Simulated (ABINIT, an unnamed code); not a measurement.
# Excitons of Sr2GaSbO6 (Fm-3m): kernels and approximations, part 2 of 2

Aim: the absorption spectrum of Sr2GaSbO6 (Fm-3m) with electron-hole interaction, and what each part of the kernel does.

ABINIT 10.8.3 and the unnamed code; LDA and many-body steps on it, plane waves. Known limits of the many-body steps: not at the basis limit; exchange with frozen shells missing; no spin-orbit coupling; coarse k mesh; bindings not settled in the k mesh.

So far. Step 5 (Excitons): The lowest state lies at 1.551 eV, 0.370 eV under the direct gap. Step 6 (Triplet (no exchange term)): The lowest triplet lies at 1.510 eV; without spin-orbit coupling triplets are dark, so no spectrum is read.

## Step 7: Beyond Tamm-Dancoff

Level of this step: Bethe-Salpeter equation on LDA with a scissors shift, plane waves, norm-conserving pseudopotentials (ABINIT).

Contents of run.abi:

```
acell 3*1.0 Angstrom
rprim 
  -0.000000000000 3.988719000000 3.988719000000
  3.988719000000 0.000000000000 3.988719000000
  3.988719000000 3.988719000000 0.000000000000
ntypat 4
znucl 38 31 51 8
natom 10
typat 1 1 2 3 4 4 4 4 4 4
xred 
  0.250000000000 0.250000000000 0.250000000000
  0.750000000000 0.750000000000 0.750000000000
  0.000000000000 0.000000000000 0.000000000000
  0.500000000000 0.500000000000 0.500000000000
  0.749888000000 0.250112000000 0.749888000000
  0.250112000000 0.250112000000 0.749888000000
  0.749888000000 0.749888000000 0.250112000000
  0.749888000000 0.250112000000 0.250112000000
  0.250112000000 0.749888000000 0.250112000000
  0.250112000000 0.749888000000 0.749888000000
pp_dirpath "pseudos"
pseudos "Sr.upf, Ga.upf, Sb.upf, O.upf"
ecut 36
ngkpt 2 2 2
nshiftk 1
shiftk 0 0 0
kptopt 1
chksymbreak 0
istwfk *1
occopt 1
irdwfk 1
optdriver 99
bs_calctype 1
mbpt_sciss 1.366 eV
bs_loband 29
nband 44
bs_exchange_term 1
bs_coulomb_term 11
bs_coupling 1
bs_algorithm 1
bs_freq_mesh 0 6 0.05 eV
zcut 0.15 eV
ecuteps 3.6
ecutwfn 18
inclvkb 2
irdscr 1
indata_prefix "in"
outdata_prefix "out"
tmpdata_prefix "tmp"
```

On the command line:

```
OMP_NUM_THREADS=1 mpirun -n 4 abinit run.abi > log
```

Numbers of over 12 decimals in the logs are rounded to 6 here.

Log:

```text
.Version 10.8.3 of ABINIT. v10.8.2 released Aug 2026.

 Symmetries : space group Fm -3 m (#225); Bravais cF (face-center cubic)
[... echo of the input left out ...]
== DATASET  1 ==================================================================
-   mpi_nproc: 4, omp_nthreads: 1 (-1 if OMP is not activated)

--- !DatasetInfo
iteration_state: {dtset: 1, }
dimensions: {natom: 10, nkpt: 3, mband: 44, nsppol: 1, nspinor: 1, nspden: 1, mpw: 3142, }
cutoff_energies: {ecut:  18.0, pawecutdg:  -1.0, }
electrons: {nelect:   8.40000000E+01, charge:   0.00000000E+00, occopt:   1.00000000E+00, tsmear:   1.00000000E-02, }

 Exciton: Calculation of dielectric properties by solving the Bethe-Salpeter equation
 in frequency domain and reciprocal space on a transitions basis set.
 Based on a program developed by L. Reining, V. Olevano, F. Sottile,
 S. Albrecht, and G. Onida. Incorporated in ABINIT by M. Giantomassi.

.Using double precision arithmetic ; gwpc =  8

[... cell and pseudopotentials left out ...]
--------------------------------------------------------------------------------

 ==== K-mesh for the wavefunctions ====
 Number of points in the irreducible wedge :     3
[... list of points left out ...]
 Together with 48 symmetry operations and time-reversal symmetry
 yields     8 points in the full Brillouin Zone.

 ==== Q-mesh for the screening function ====
 Number of points in the irreducible wedge :     3
[... list of points left out ...]
 Together with 48 symmetry operations and time-reversal symmetry
 yields     8 points in the full Brillouin Zone.

 vcoul_init : cutoff-mode = AUXILIARY_FUNCTION
 q-points for optical limit:   1
     1)      0.000010    0.000020    0.000030
 setmesh: FFT mesh size selected  =    30x   30x   30
[...]
q = (  1.385230  0.000000  0.000000) [r.l.u.]
 q = (  0.000000  1.385230  0.000000) [r.l.u.]
 q = (  0.000000  0.000000  1.385230) [r.l.u.]
 q = (  0.000000  1.199644  1.199644) [r.l.u.]
 q = (  1.199644  0.000000  1.199644) [r.l.u.]
 q = (  1.199644  1.199644  0.000000) [r.l.u.]
 Number of electrons calculated from density =   83.7111; Expected =   84.0000
 average of density, n =  0.097736
 r_s =    1.3467
 omega_plasma =   30.1567 [eV]

. Writing resonant excitonic Hamiltonian on file out_BSR; file size=   0.00 [Gb].
. Writing coupling excitonic Hamiltonian on file out_BSC; file size=   0.00 [Gb].
. Direct diagonalization of the full excitonic Hamiltonian, Matrix size= 448
. Using LAPACK sequential version to solve FHv = ev with H positive definite.
 First excitonic eigenvalue:    1.55 [eV].
 Last  excitonic eigenvalue:   12.93 [eV].

 GW  direct gap       1.92  0.00 [eV]
 EXC direct gap       1.55  0.00 [eV]
 EXC binding energy   0.37  0.00 [eV]

 Excitonic eigenvalues up to the GW energy gap [eV]
225 (  1.55  0.00)
226 (  1.55  0.00)
227 (  1.55  0.00)

 Macroscopic dielectric function:
 omega [eV] <KS_RPA_nlf>  <GW_RPA_nlf>  <BSE>
   0.0000   7.4779   0.0000   4.5781   0.0000   5.1665   0.0000
   0.0500   7.4849   0.0438   4.5791   0.0058   5.1680   0.0094
   0.1000   7.5058   0.0882   4.5819   0.0116   5.1727   0.0189
[...]
0.4000   7.9579   0.4143   4.6401   0.0480   5.2679   0.0796
   0.4500   8.0987   0.4889   4.6570   0.0546   5.2958   0.0909

 Writing KS-RPA macroscopic dielectric function without local fields to file: out_RPA_NLF_MDF
 Writing GW-RPA macroscopic dielectric function without local fields to file: out_GW_NLF_MDF
 Writing EXC Macroscopic dielectric function to file: out_EXC_MDF

== END DATASET(S) ==============================================================
================================================================================

 -outvars: echo values of variables after computation  --------
           etotal      0.0000000000E+00
            nband          44
             nkpt           3
          spgroup         225
 [... the other variables as echoed above ...]

 Calculation completed.
```

Numbers from this step:

```yaml
direct_gap_of_the_transition_levels: 1.921 eV
transitions_in_the_window: 224
lowest_state: 1.55 eV
binding_of_the_lowest_state_below_the_direct_gap: 0.3710 eV
coulomb_term_of_one_mesh_cell: 0.4264 eV
```

The binding is 0.87 times the screened Coulomb term of one mesh cell (0.43 eV), so it is not shown settled.

The lowest state lies at 1.550 eV, 0.371 eV under the direct gap.

## Step 8: Dielectric constant by perturbation theory

This step: unnamed code; DFT, LDA, linear response to an electric field, plane waves, PAW.

The response to a uniform field gives ε∞, a yardstick for the screening that GW builds on its mesh.

Contents of input.yaml:

```yaml
crystal:
  lattice:
    - [0.0, 3.988719, 3.988719]
    - [3.988719, 0.0, 3.988719]
    - [3.988719, 3.988719, 0.0]
  atoms:
    - { symbol: Sr, position: [0.25, 0.25, 0.25] }
    - { symbol: Sr, position: [0.75, 0.75, 0.75] }
    - { symbol: Ga, position: [0.0, 0.0, 0.0] }
    - { symbol: Sb, position: [0.5, 0.5, 0.5] }
    - { symbol: O, position: [0.749888, 0.250112, 0.749888] }
    - { symbol: O, position: [0.250112, 0.250112, 0.749888] }
    - { symbol: O, position: [0.749888, 0.749888, 0.250112] }
    - { symbol: O, position: [0.749888, 0.250112, 0.250112] }
    - { symbol: O, position: [0.250112, 0.749888, 0.250112] }
    - { symbol: O, position: [0.250112, 0.749888, 0.749888] }
kpoints:
  mp_grid: { grid: [6, 6, 6] }
hamiltonian:
  xc: lda
scf:
  occupations: { method: fixed }
dielectric: {}
```

On the command line:

```
dft run input.yaml --threads 4 --pin off --max-ram 5529MiB --backend cpu --events-out ev --progress --plain --runs-dir out
```

Log:

```text
Engine: dft, aarch64-unknown-linux-gnu
Pseudopotentials: kind: paw
Pseudopotential: Sr, paw, valence charge 10, recommended cutoff 420 eV (normal), Sr.paw
Pseudopotential: Ga, paw, valence charge 13, recommended cutoff 420 eV (normal), Ga.paw
Pseudopotential: Sb, paw, valence charge 15, recommended cutoff 420 eV (normal), Sb.paw
Pseudopotential: O, paw, valence charge 6, recommended cutoff 420 eV (normal), O.paw
[...]
site 6:
[...]
site 7:
[...]
site 8:
[...]
0.00000    0.00000   -1.69148
    site 9:
        -3.47157    0.00000    0.00000
        -0.00000   -1.69148   -0.00000
         0.00000   -0.00000   -1.69148
  Z* charge neutrality: 1.537e-2 e pre-enforcement
  solved inside a basis spanned on kpoints, on 6×6×6 k-points, its susceptibility summed on 10×10×10: ε∞ is read to err by 2.2e-2, Z* by 2.2e-2 e (field_mesh: kpoints solves on kpoints); Z* is corrected for what the basis lacks
[key lines of the parts left out:]
SCF converged after 9 iterations
Free energy (F): -20270.929516 eV
Fermi energy:    9.115389 eV
```

Run time: 1.7 min. Hardware: 4 threads; peak memory 1.2 GiB; 6.6 min of CPU time.

The field response gives a mean ε∞ of 4.66, which the model screening below takes as its input.

## Step 9: Model screening

This step: ABINIT 10.8.3; Bethe-Salpeter equation on LDA with a scissors shift, plane waves, norm-conserving pseudopotentials.

run.abi: that of step 7 with these lines changed.

```diff
@@ -34,9 +34,9 @@
 mbpt_sciss 1.366 eV
-bs_loband 29
-nband 44
+bs_loband 27
+nband 48
 bs_exchange_term 1
-bs_coulomb_term 11
-bs_coupling 1
-bs_algorithm 1
-bs_freq_mesh 0 6 0.05 eV
+bs_coulomb_term 21
+bs_coupling 0
+bs_algorithm 2
+bs_freq_mesh 0 8 0.05 eV
 zcut 0.15 eV
@@ -45,3 +45,6 @@
 inclvkb 2
-irdscr 1
+mdf_epsinf 4.66
+irdden 1
+bs_haydock_niter 300
+bs_haydock_tol -0.02 0
 indata_prefix "in"
```

On the command line:

```
OMP_NUM_THREADS=1 mpirun -n 4 abinit run.abi > log
```

Log:

```text
.Version 10.8.3 of ABINIT. v10.8.2 released Aug 2026.

 Symmetries : space group Fm -3 m (#225); Bravais cF (face-center cubic)
[... echo of the input left out ...]
== DATASET  1 ==================================================================
-   mpi_nproc: 4, omp_nthreads: 1 (-1 if OMP is not activated)

--- !DatasetInfo
iteration_state: {dtset: 1, }
dimensions: {natom: 10, nkpt: 3, mband: 48, nsppol: 1, nspinor: 1, nspden: 1, mpw: 3142, }
cutoff_energies: {ecut:  18.0, pawecutdg:  -1.0, }
[...]
0.0500   8.6306   0.0441   5.5391   0.0060   7.0961   0.0165
   0.1000   8.6517   0.0890   5.5420   0.0120   7.1042   0.0331
[...]
0.4000   9.1074   0.4172   5.6023   0.0497   7.2722   0.1428
   0.4500   9.2493   0.4921   5.6198   0.0565   7.3220   0.1642

== END DATASET(S) ==============================================================
================================================================================

 -outvars: echo values of variables after computation  --------
           etotal      0.0000000000E+00
            nband          48
             nkpt           3
          spgroup         225
 [... the other variables as echoed above ...]

 Calculation completed.
```

This step gave:

```
direct gap of the transition levels : 1.921 eV
transitions in the window           : 768
Coulomb term of one mesh cell       : 0.8735 eV
```

The ε₂ has structure finer than the step of the table below, so its rows give means over 0.25 eV, whole bins alone (the curve runs from 0 to 7.95 eV). Peaks (eV: height): BSE 2.000: 26.8, 4.900: 6.17, 5.850: 9.34; no electron-hole interaction 2.750: 24.7, 5.850: 6.17, 6.800: 8.99; Kohn-Sham, no shift 1.350: 24.7, 4.450: 6.17, 5.450: 8.92, 7.550: 10.1.

Mean over the three Cartesian directions of q; broadening 0.15 eV; transition window only. Limits: finite bands, cutoff and mesh; exchange with frozen shells missing; no spin-orbit coupling; coarse k mesh; exciton not shown settled in the k mesh. The ε₂ by photon energy; means over each step:

```tsv
photon energy (eV)	BSE	no electron-hole interaction	Kohn-Sham, no shift
0.25	0.0858	0.0304	0.240
0.50	0.189	0.0639	0.594
0.75	0.337	0.104	1.35
1.00	0.589	0.157	3.90
1.25	1.12	0.233	15.9
1.50	2.61	0.354	14.7
1.75	9.56	0.572	3.62
2.00	22.2	1.04	1.38
2.25	7.28	2.37	0.734
2.50	2.23	8.50	0.475
2.75	1.06	20.3	0.357
3.00	0.643	6.84	0.306
3.25	0.459	2.09	0.300
3.50	0.377	0.994	0.340
3.75	0.355	0.602	0.461
4.00	0.391	0.429	0.824
4.25	0.526	0.348	2.49
4.50	0.977	0.320	5.09
4.75	3.17	0.334	2.10
5.00	4.81	0.407	1.89
5.25	1.91	0.616	5.22
5.50	2.23	1.39	7.99
5.75	6.72	4.60	4.30
6.00	5.86	3.41	3.10
6.25	3.34	1.68	2.87
6.50	3.24	3.01	3.72
6.75	3.46	7.88	3.25
7.00	3.95	6.00	1.88
7.25	4.38	3.36	3.03
7.50	2.16	2.79	8.32
7.75	2.08	3.42	7.23
```

## Step 10: The runs together

```tsv
run	mesh	transitions	broadening (eV)	direct gap (eV)	lowest state (eV)	binding (eV)	mesh cell's term (eV)	tallest peak (eV)	height
excitons	2×2×2	768	0.15	1.921	1.551	0.370	0.426	2.35	27.6
triplet (no exchange term)	2×2×2	224	0.15	1.921	1.510	0.411	0.426	-	-
beyond Tamm-Dancoff	2×2×2	224	0.15	1.921	1.550	0.371	0.426	2.35	26.6
model screening	2×2×2	768	0.15	1.921	-	-	0.873	2.00	26.8
```

## Step 11: Results

```yaml
excitons: lowest state 1.551 eV (not settled in the k mesh)
triplet_no_exchange_term: lowest state 1.510 eV (not settled in the k mesh)
beyond_tamm_dancoff: lowest state 1.550 eV (not settled in the k mesh)
model_screening: tallest peak 2.0 eV
```

What this shows: On the 2×2×2 mesh the lowest exciton lies at 1.551 eV, 0.370 eV below the direct gap; one cell of the mesh carries a screened Coulomb term of 0.43 eV, so this binding is not shown settled. That state is dark or weak; the first strong one lies at 2.355 eV. Bindings below are those of the lowest state. Triplet (no exchange term), against «excitons (2×2×2)»: the lowest state moves by −0.041 eV (keys changed: bs_loband, nband, bs_exchange_term and bs_freq_mesh). Triplets are dark. Beyond Tamm-Dancoff, against «excitons (2×2×2)»: the lowest state stays within 0.01 eV (keys changed: bs_loband, nband, bs_coupling and bs_freq_mesh). Model screening, against «excitons (2×2×2)»: the tallest peak goes from 2.35 eV to 2.00 eV (keys changed: bs_coulomb_term, bs_algorithm, irdscr, mdf_epsinf, irdden, bs_haydock_niter and bs_haydock_tol). For «beyond Tamm-Dancoff» the program prints the energy to 0.01 eV alone, so further digits and smaller shifts mean nothing. A rigid shift treats all transitions alike. In the G0W0 table the openings from the upper filled bands to the empty bands at the same k run from +1.37 to +1.69 eV (median +1.69), where the shift is +1.37 eV, so peaks stand off by such differences. Lines within a few meV of each other can be one level split by numerical noise, or distinct levels. Screening is static and electronic alone, and only transitions inside the band window count. The 2×2×2 mesh is coarse for this cell, which bears on the long-range parts of exchange and screening. The norm-conserving file of at least one element keeps a d shell over frozen s and p shells of the same row. Exchange with those shells is missing from the self-energy, an error of 0.3 to 0.9 eV in cases checked, whose sign depends on which edge lies on those atoms. The many-body steps are scalar-relativistic: spin-orbit coupling is not in them.

[Paths, hosts, dates, memory and timing lines, banners, echoed tables and standing remarks are left out of the program output.]

[Logs are printed without paths, hosts, clocks, repeated set-up lines and the standing remarks that a program may print on its own settings, such as how far it seeks lower states.]

[Runs of the session that timed out or met a known fault of the program may be left out.]

[Hosts, paths, dates, database ids (printed as entryN), source tags and the programs' standing remarks are cut or masked in the printed files.]

[G0W0 gaps are taken among the corrected bands and points alone; a level outside them can change the order at an edge.]

[Where the unnamed code stands beside ABINIT at settings called matched, ABINIT's density can come from a denser mesh and the files from another edition; pairs whose starting gaps differed by over 0.03 eV were left out, so agreement reads better than it is.]
